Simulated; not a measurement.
Computed results, one entry a study.

```
Be (P6_3/mmc): phonon-mediated transition temperature
1.0
     2.25883    0.00000    0.00000
    -1.12942    1.95621    0.00000
     0.00000    0.00000    3.57596
Be
2
Direct
  0.33333 0.66667 0.25000
  0.66667 0.33333 0.75000
# method: DFT PBE, scalar-relativistic, plane waves, PAW
# program: unnamed code
# settings of one run: cutoff 420 eV, 12×12×6 k-mesh, Methfessel-Paxton occupations, smearing width 0.2 eV, 18×18×12 scattering mesh, 3×3×2 q-mesh
# cost: 7 runs, 3.8 min in all on 4 threads of Intel Xeon Platinum 8488C (Sapphire Rapids), shared host (the runs of this entry)
# notes: The resistivity is not converged: the component that moves most changes by 38 % between the two finest meshes at 300 K. By the run’s own test λ is not converged in the fine mesh: it moves by 26 % between the two finest. The run’s transport test calls it not converged in the mesh; ρ(300 K) moves by 38 % in the component that moves most. These meshes are coarse. μ* is a typed number, phonons are harmonic, and spin fluctuations are left out; with λ this near or under μ*(1 + 0.62 λ), the formulas give Tc only to its order of magnitude, or none.
# meshes: q 3×3×2, k 12×12×6, scattering 18×18×12
# coupling constant λ: 0.183
# log mean phonon energy ħω_log: 59.6 meV
```

[Logs are printed without paths, hosts, clocks, repeated set-up lines and the standing remarks that a program may print on its own settings, such as how far it seeks lower states.]

[Hosts, paths, dates, database ids (printed as entryN), source tags and the programs' standing remarks are cut or masked in the printed files.]
